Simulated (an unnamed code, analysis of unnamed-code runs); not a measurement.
# N_i (4-fold void) (−2) in a 54-atom cell of GaN (F-43m), part 2 of 2

Wanted: the geometry of N_i (4-fold void) at charge −2 in GaN (F-43m), and the states that it brings. We take a cell of 54 host atoms with 1 N put in.

unnamed code; plane-wave PAW DFT, PBE; relaxation and single points of a defect supercell at fixed charge in a uniform background.

So far. Step 2 (Relaxation, PBE): Among the atoms that came to bonding distance: N18–N55 1.33 Å (from 1.97).

### Step 3. Single point on the relaxed structure

Level of this step: plane-wave PAW DFT, PBE; single point of a charged defect supercell on the structure relaxed with PBE; PAW set soft_1 (unnamed code).

Defect states can disperse in a cell of this size, so the energy is taken again at a 2×2×2 shifted mesh, on the relaxed structure. This run also reports how far each state near the gap is spread, and the spin density at the nuclei.

The sampling is now a 2×2×2 shifted mesh.

Input file qm2_M1.point/input.yaml:

```yaml
crystal:
  checkpoint: "../qm2_M1.relax_smeared.run"
  host: checkpoint
total_charge: -2
basis:
  ecutwfc: 420
  xc_grid: 2
hamiltonian:
  xc: pbe
  pseudopotentials: { kind: paw, paw: { folder: soft_1 } }
kpoints:
  mp_grid: { grid: [2, 2, 2], shift: [0.5, 0.5, 0.5] }
magnetization:
  spin_polarized: true
  initial_magnetization: 1
  spin_locking: { lock_magnetization: hard }
scf:
  occupations: { method: fermi_dirac, width: 0.01 }
  max_iter: 80
output:
  forces: true
  eigenvalues: true
  charged_corrections:
    epsilon: 6.0
    static_epsilon: 10.56
    defect_position: [0.166667, 0.833333, 0.833333]
  eigenstates: { localisation: true }
  populations: true
  efg: {}
  band_densities: [{ bands: [v1, v1] }, { bands: [c1, c1] }]
  write_density: true
  write_potential: true
  volumetric_format: npy
checkpoint:
  read: "../qm2_M1.relax_smeared.run"
  write: "../qm2_M1.point.run"
  compress: false
  write_wavefunctions: false
  write_every: 100000
```

The run is started by

```
$ dft run input.yaml --threads 4 --pin off --max-ram 11304MiB --backend cpu --events-out ev --progress --plain --runs-dir out
```

Numbers of over 12 decimals in the logs are rounded to 6 here.

What it wrote:

```text
[...]
crystal.checkpoint: the structure is that of <dir>, a `relax` run, at its step 29: its result, under pbe at a charge of -2 e; 55 atoms read, 0 with a starting moment; crystal.structure_sha256 for this input is
[...]
Crystal: 55 atoms, lattice volume = 635.339 Å³
Basis set: ecut = 420 eV, 12387 PW (Γ), exchange–correlation on 144×144×144 points (8 copies of the dense FFT grid, shifted against one another)
Bands: 302, of which v1, the nominal top of the filled ones, is band 247 counted from 1 (246 counted from 0)
Symmetry: 1 space group operations
[...]
k-points: 4 of 8 (time reversal used)
[...]
Stability of the state it starts from, as read at its close in the collinear treatment: not read negative (Ritz values of 1 − χ₀K, real part plus size of imaginary part, from 1.1 to 1.3, by its mixing steps under no symmetry); [...]
Starting moments: Σ|m| = 1 μB on 55 of 55 sites; this step starts from the density that it was given
[...]
iter 1 solved again at ethr=8.62e-4 eV; its pass at ethr=3.10e-3 eV (dr2=4.25e0 eV) is discarded
[...]
SCF iter  13: F=-112888.442530 eV  HF=-112888.442530 eV  |F-HF|=2.71e-8  |Δ(HF+E_count)|=   6.79e-8  Δρ=1.04e-6 (↑9.08e-7 ↓1.04e-6)  dr2=5.44e-8  dr2_m=3.69e-10  M=1.000 μB ∫|m|=1.041 μB  ethr=2.03e-11  ⟨swp⟩=14.9  Hψ=17944  notcnv=0
SCF 1 converged in 13 iterations: F = -112888.442530 eV  dr2 = 5.44e-8
[...]
SCF converged after 13 iterations
[...]
Magnetization: 1.0000 μB (247.0000 up, 246.0000 down)
Absolute magnetization: 1.0194 μB (∫|ρ↑−ρ↓|, with the PAW one-centre terms)
[...]
Per-site moments (μB) at R_I (Å): [(0.00192252, 0.811109), (0.014004, 0.811230), (0.00216295, 0.811068), [... 52 left out ...]
Free energy (F): -112888.442530 eV
[...]
Internal energy: -112888.439071 eV  (E = F + TS)
E sigma→0 (E₀):  -112888.440800 eV
Entropy (-TS):   -0.003459 eV (-0.063 meV/atom)
Fermi energy:    12.396111 (↑ 12.615412, ↓ 12.327318) eV
[...]
--- Forces (eV/Å), atoms counted from 1 ---
  atom   1  Ga    -0.34589259     0.02996752    -0.07710784
  atom   2  N      0.01073869    -0.06419654     0.02101243
  [... 2 atoms left out ...]
  atom   5  Ga    -0.62935040     0.71660806    -1.17150240
  atom   6  N      0.13899745     0.06817542     0.26739996
  [... 6 atoms left out ...]
  atom  13  Ga    -0.62300759    -0.71094161     1.17332121
  atom  14  N      0.34875864     0.47487469     0.03099576
  [... 3 atoms left out ...]
  atom  18  N     -3.44683215    -0.01698638    -0.00294154
  [... 4 atoms left out ...]
  atom  23  Ga     0.03661963     0.00101152    -0.24396282
  [... 7 atoms left out ...]
  atom  31  Ga     0.07308702    -0.30199473    -0.06969008
  [... 4 atoms left out ...]
  atom  36  N      0.00590749     0.21579624     0.22626939
  [... 18 atoms left out ...]
  atom  55  N      3.44425970     0.02657986     0.02019640
  max |Σ_I F_I| component: 3.84e-6 eV/Å
--- PAW observables at the nuclei: V_zz in 10²¹ V/m², potentials from the cell's mean, atoms counted from 1 ---
  atom   1  Ga V_zz =    +0.988788   η = 0.9930   by run symmetry: allowed
            electrostatic potential = -4134.143444 V   contact ρ = 191516.165199 e/Å³   contact ρ_s (e/Å³): all electrons +0.496445, valence +0.493124
  [... 6 lines on atoms farther from the defect left out ...]
  atom   5  Ga V_zz =    +5.787802   η = 0.3929   by run symmetry: allowed
[...]
atom   6  N  V_zz =    -2.715464   η = 0.3185   by run symmetry: allowed
[...]
atom  13  Ga V_zz =    +5.722733   η = 0.3986   by run symmetry: allowed
[...]
atom  14  N  V_zz =    -2.299177   η = 0.4374   by run symmetry: allowed
[...]
atom  18  N  V_zz =    -8.562790   η = 0.6441   by run symmetry: allowed
[...]
atom  23  Ga V_zz =    -0.694030   η = 0.9495   by run symmetry: allowed
[...]
atom  31  Ga V_zz =    -0.612631   η = 0.4891   by run symmetry: allowed
[...]
atom  36  N  V_zz =    +0.710734   η = 0.4405   by run symmetry: allowed
[...]
atom  55  N  V_zz =    -8.585960   η = 0.6448   by run symmetry: allowed
[...]
--- Charged-cell corrections in eV (Makov–Payne, q = -2.000 e, ε = 6.000 of the electrons, 10.560 with the ions) ---
[...]
E_corr1          = +1.612631  (monopole, q²α_M/2εL)
  F Makov-Payne    = n/a  (the rows are of the electrons' constant alone; dft place-levels tells what screens the charge)
[...]
--- Band table (eV; the first three rows and the last of 8) ---
[...]
[... further k-points left out ...]
--- Löwdin populations: 55 sites ---
  site symbol       q [e]    m [muB]
     0     Ga     12.2443     0.0094
     1      N      5.7736     0.0172
  [... 2 atoms left out ...]
     4     Ga     12.2647     0.0122
     5      N      5.7779     0.0114
  [... 6 atoms left out ...]
    12     Ga     12.2644     0.0141
    13      N      5.7712     0.0197
  [... 3 atoms left out ...]
    17      N      5.5298     0.1138
  [... 4 atoms left out ...]
    22     Ga     12.2548     0.0110
  [... 7 atoms left out ...]
    30     Ga     12.2541     0.0107
  [... 4 atoms left out ...]
    35      N      5.7631     0.0164
  [... 18 atoms left out ...]
    54      N      5.5306     0.1114
  spilling = 0.001653 (of n_electrons = 493.000000)
--- Band densities, each state counted as filled ---
  window                                       electrons  max residual (eV)  cut levels
  bands: [v1, v1]                    1.000000 + 1.000000             7.6e-5           0
  bands: [c1, c1]                    1.000000 + 1.000000             1.2e-4           0
```

Wall time 3.2 min (4 threads of Arm Neoverse V1, shared host); peak memory 4 GiB; 12 min of CPU time.

Under PBE at a 2×2×2 shifted mesh the largest force component on this structure is 3.45 eV/Å, so it isn't at rest in these settings.

States next to the filling edge at the first k-point, on the run's own zero (eigenstates.tsv). The participation number counts the atoms that a state is spread over, of 55; bands count from 0.

| spin | band | energy (eV) | occupation | participation | largest share on | share |
| --- | --- | --- | --- | --- | --- | --- |
| down | 241 | 8.822 | 1.00 | 33.0 | N16 | 0.07 |
| down | 242 | 9.199 | 1.00 | 35.2 | N42 | 0.04 |
| down | 243 | 9.210 | 1.00 | 35.6 | N50 | 0.04 |
| down | 244 | 11.541 | 1.00 | 52.6 | N46 | 0.03 |
| down | 245 | 11.786 | 1.00 | 4.5 | N55 | 0.34 |
| down | 246 | 12.063 | 1.00 | 4.6 | N18 | 0.34 |
| down | 247 | 13.082 | 0.00 | 50.7 | Ga17 | 0.04 |
| down | 248 | 13.287 | 0.00 | 51.2 | Ga53 | 0.03 |
| down | 249 | 13.356 | 0.00 | 43.4 | Ga5 | 0.05 |
| down | 250 | 13.376 | 0.00 | 48.1 | Ga35 | 0.03 |
| down | 251 | 13.657 | 0.00 | 42.9 | Ga17 | 0.05 |
| up | 241 | 8.793 | 1.00 | 33.4 | N16 | 0.06 |
| up | 242 | 9.169 | 1.00 | 35.3 | N42 | 0.04 |
| up | 243 | 9.181 | 1.00 | 35.5 | N50 | 0.04 |
| up | 244 | 11.495 | 1.00 | 52.7 | N46 | 0.03 |
| up | 245 | 11.694 | 1.00 | 4.5 | N55 | 0.35 |
| up | 246 | 11.827 | 1.00 | 4.4 | N18 | 0.36 |
| up | 247 | 13.030 | 0.00 | 50.1 | Ga17 | 0.04 |
| up | 248 | 13.236 | 0.00 | 51.1 | Ga53 | 0.03 |
| up | 249 | 13.296 | 0.00 | 42.7 | Ga5 | 0.05 |
| up | 250 | 13.321 | 0.00 | 48.3 | N10 | 0.03 |
| up | 251 | 13.614 | 0.00 | 42.2 | Ga17 | 0.05 |

Valence electrons by atom (Löwdin), nearest atoms first, with the excess over far atoms of the same element, which can also hold differences between inequivalent host sites (the log counts sites from 0):

| atom | distance from the centre (Å) | electrons | excess |
| --- | --- | --- | --- |
| N55 | 1.64 | 5.531 | -0.242 |
| N36 | 1.97 | 5.763 | -0.009 |
| N14 | 2.03 | 5.771 | -0.001 |
| N6 | 2.06 | 5.778 | 0.005 |
| Ga31 | 2.26 | 12.254 | -0.007 |
| Ga23 | 2.31 | 12.255 | -0.006 |
| Ga1 | 2.33 | 12.244 | -0.017 |
| Ga5 | 2.33 | 12.265 | 0.004 |

The largest moments in the atoms' spheres: N18 0.05, N55 0.05, N42 0.02, N30 0.02, N16 0.02, N14 0.02 μB.

Contact couplings A = (2/3) μ0 ge μB gN μN ρs / (2S h), for each element's most abundant magnetic isotope:

| atom | isotope | distance from the centre (Å) | contact spin density (e/Å³) | A (MHz) |
| --- | --- | --- | --- | --- |
| Ga45 | 69Ga | 6.80 | 0.713 | 113.7 |
| Ga39 | 69Ga | 5.10 | 0.701 | 111.8 |
| Ga43 | 69Ga | 5.08 | 0.695 | 110.7 |
| Ga27 | 69Ga | 5.08 | 0.688 | 109.6 |
| Ga35 | 69Ga | 2.47 | 0.672 | 107.2 |
| Ga41 | 69Ga | 5.02 | 0.597 | 95.2 |
| Ga37 | 69Ga | 3.96 | 0.594 | 94.7 |
| Ga25 | 69Ga | 3.89 | 0.594 | 94.6 |
| Ga13 | 69Ga | 2.41 | 0.593 | 94.5 |
| Ga21 | 69Ga | 3.94 | 0.592 | 94.4 |

Spin density in the ac plane at fractional y = 0.833, through the centre, with atoms of N within 0.45 Å of it.

Values in units of 1e-2 e/Å³, 13 rows by 16 columns, each cell a mean:
```
0.1 0.0 0.0 0.1 0.3 0.1 0.0 0.0 0.0 0.2 0.2 0.1 0.0 0.0 0.0 0.0
0.9 0.7 0.1 0.1 0.1 0.2 0.1 0.0 0.0 0.1 0.2 0.2 0.1 0.1 0.3 0.4
6.6 2.4 0.5 0.1 0.0 0.1 0.0 0.0 0.0 0.0 0.0 0.1 0.1 0.1 0.7 5.5
3.2 0.4 0.2 0.0 0.0 0.1 0.3 0.0 0.0 0.0 0.0 0.3 0.2 0.0 0.1 1.0
0.1 0.3 0.2 0.0 0.0 0.0 0.1 0.1 0.0 0.1 0.1 0.0 0.1 0.0 0.0 0.0
0.1 0.4 0.3 0.1 0.0 0.1 0.0 0.0 0.0 0.1 0.1 0.1 0.0 0.0 0.0 0.0
0.0 0.0 0.1 0.1 0.0 0.0 0.0 0.0 0.0 0.0 0.1 0.1 0.0 0.0 0.0 0.0
0.3 0.2 0.1 0.1 0.0 0.1 0.2 0.0 0.0 0.0 0.1 0.3 0.1 0.0 0.0 0.0
0.1 0.2 0.1 0.2 0.2 0.1 0.2 0.1 0.0 0.1 0.1 0.1 0.2 0.0 0.1 0.0
0.1 0.0 0.0 0.1 0.2 0.2 0.1 0.0 0.0 0.1 0.1 0.1 0.0 0.0 0.1 0.1
0.1 0.0 0.0 0.0 0.1 0.1 0.1 0.0 0.0 0.0 0.0 0.0 0.0 0.0 0.0 0.0
0.3 0.1 0.0 0.0 0.0 0.1 0.1 0.0 0.0 0.0 0.1 0.2 0.0 0.0 0.0 0.0
0.2 0.2 0.1 0.1 0.1 0.1 0.3 0.1 0.1 0.1 0.1 0.2 0.1 0.0 0.0 0.0
```
Columns run along a (9.6 Å), rows up along c (9.6 Å). Atoms in or near the plane, at fractional coordinates: N at (0.04, 0.80).

Electrostatic potential energy in the ac plane at fractional y = 0.833, through the centre, with atoms of N within 0.45 Å of it. With pseudopotentials it is smooth inside the atoms' cores, unlike the true potential.

Values in eV, 13 rows by 16 columns, each cell a mean:
```
13 13 13 11 10 11 12 12 12 10 10 12 13 13 12 11
 7 14 15 13 12 11 12 13 13 12 11 12 14 15 14  7
-4  3 15 15 13 10 10 13 13 13 11  9 12 15 15  3
 3  2 13 14 13  7 -2  9 12 12 11  1  5 13 14 13
13 13 13 13 12 12 10 11 11 10 11 11 10 12 12 13
13 15 15 14 12 11 12 13 13 11 10 12 13 13 12 12
12 13 15 15 13 12 12 13 13 13 11 11 13 14 13 12
 4  5 12 13 13  8  2 10 13 13 10  0  7 13 13 12
10  6 11 11 11 11  4  7 12 11 11  8  7 11 11 11
12 13 13 12 10 11 12 13 13 11 10 12 13 13 11 10
12 13 14 13 12 11 12 14 14 13 12 12 13 13 13 12
 4  7 13 13 13  8  6 12 13 13  8  2 10 13 13 12
 7  2 11 12 12  9  1  8 12 12 11  3  7 12 11 12
```
Columns run along a (9.6 Å; values clipped at the 3rd and 97th percentile), rows up along c (9.6 Å). Atoms in or near the plane, at fractional coordinates: N at (0.04, 0.80).

Valence density in the ac plane at fractional y = 0.833, through the centre, with atoms of N within 0.45 Å of it. It is the smooth field of the valence electrons, not physical close to the nuclei.

Ten steps, logarithmic in the rise over the least value, from '0' (0.0 e/Å³) to '9' (3.2 e/Å³), each cell a mean:
```
344443222345543222344433222
322222222223332222222222334
643101122221111122221012456
875310123432000123432002468
998520135554200134554211368
998631135776421135676521247
687641124687642124677642124
455532113567653223567653112
234432112345543222345543211
123332112223332222222322111
211221122221111122221111112
332111123332000124432000123
554200124554200135654200134
676421135676421135776521135
677642124688642124687642124
567653223577753223567653223
345543222356653222345543222
223332222223333222222322222
221111122221111223221111123
432100123432000234432000134
664310134554200245664210135
777531135776421146776421135
687642135687642135787642234
567653223567653223567643223
```
Columns run along a (9.6 Å), rows up along c (9.6 Å). Atoms in or near the plane, at fractional coordinates: N at (0.04, 0.80).

From the caveats of place-levels on the PBE run of this state at a 2×2×2 shifted mesh, each cut to its opening words:

- charge −2 (1 μB): it parts from the run at its places by a charge that spreads by about 1.9 Å along one vector (1.4 Å or more is wide), by its potential at epsilon 6, taken for [...]
- charge −2 (1 μB): its alignment with the host at atomic sites is doubtful: the mean over the far sites moves by +0.0655 eV from their farther parts to their nearer, more than [...]
- charge −2 (1 μB): the host's ions (past the first shell or, of a walk that freed a part, those that it held) aren't shown at rest: they stand up to 0.255 Å off their sites, 1.05 [...]
- charge −2 (1 μB): the far atoms show a dipole or second moment of the defect's charge, for which the correction takes or leaves out 0.291 eV: further moments aren't read, and [...]
- charge −2 (1 μB): its moments are held at its close (magnetization.spin_locking), by a field of 0.069 eV a Bohr magneton, and its energy and levels are of the state that this [...]

### Step 4. What came out

| Quantity | Value |
| --- | --- |
| charge | −2 |
| total moment | 1.00 μB, locked in the input |
| energy gained in the first finished relaxation of this state as set up | 6.53 eV, from the start as set up |
| largest displacement from the places given at the start | 1.64 Å |
| neighbours of N55 | N 1.33, Ga 1.88, Ga 1.88, Ga 2.67, Ga 2.67, N 2.83, N 2.83 Å |
| states at the filling edge | filled in part |

**Reading.** At charge −2 the cell relaxes by 6.53 eV from its start (a figure that depends in part on that start) in its first finished relaxation; after the last one (PBE) atoms stand up to 1.64 Å from the places given at the start. place-levels (PBE) holds charge −2 at 1 μB, and puts (−2/−3) at 1.54 eV (with band filling) above the valence top, with a gap of 1.54 eV. The energy fell by 6.531 eV from the randomly displaced start; against the sites as typed, N55 ends farthest off, by 1.64 Å, once the mean shift is taken out. N55 ends 1.64 Å from where it was put, so the defect's name tells the start alone. Against a neutral run at the same places, place-levels reads the difference in charge as wide (1.94 Å where it is widest against the cell, wide from 1.36 Å); the carrier so read can be that of either run. Under PBE at a 2×2×2 shifted mesh, some levels at the filling edge are filled in part, under a smearing of 0.01 eV. Under PBE the spin or a carrier reads as spread out; as far as it is, those hyperfine couplings shrink as the cell grows and aren't those of a centre alone. Limits: PBE makes the gap too small and tends to spread out bound carriers; force components of up to 3.45 eV/Å remain in a run at the final settings.

[Logs are printed without paths, hosts, clocks, repeated set-up lines and the standing remarks that a program may print on its own settings, such as how far it seeks lower states.]

[Hosts, paths, dates, database ids (printed as entryN), source tags and the programs' standing remarks are cut or masked in the printed files.]

[A defect's name tells the site on which it was built; relaxed atoms can leave that site.]

[For some hosts the program warned that the k-mesh of the response run may be too coarse for force constants and the static dielectric constant; such warnings are not shown here.]
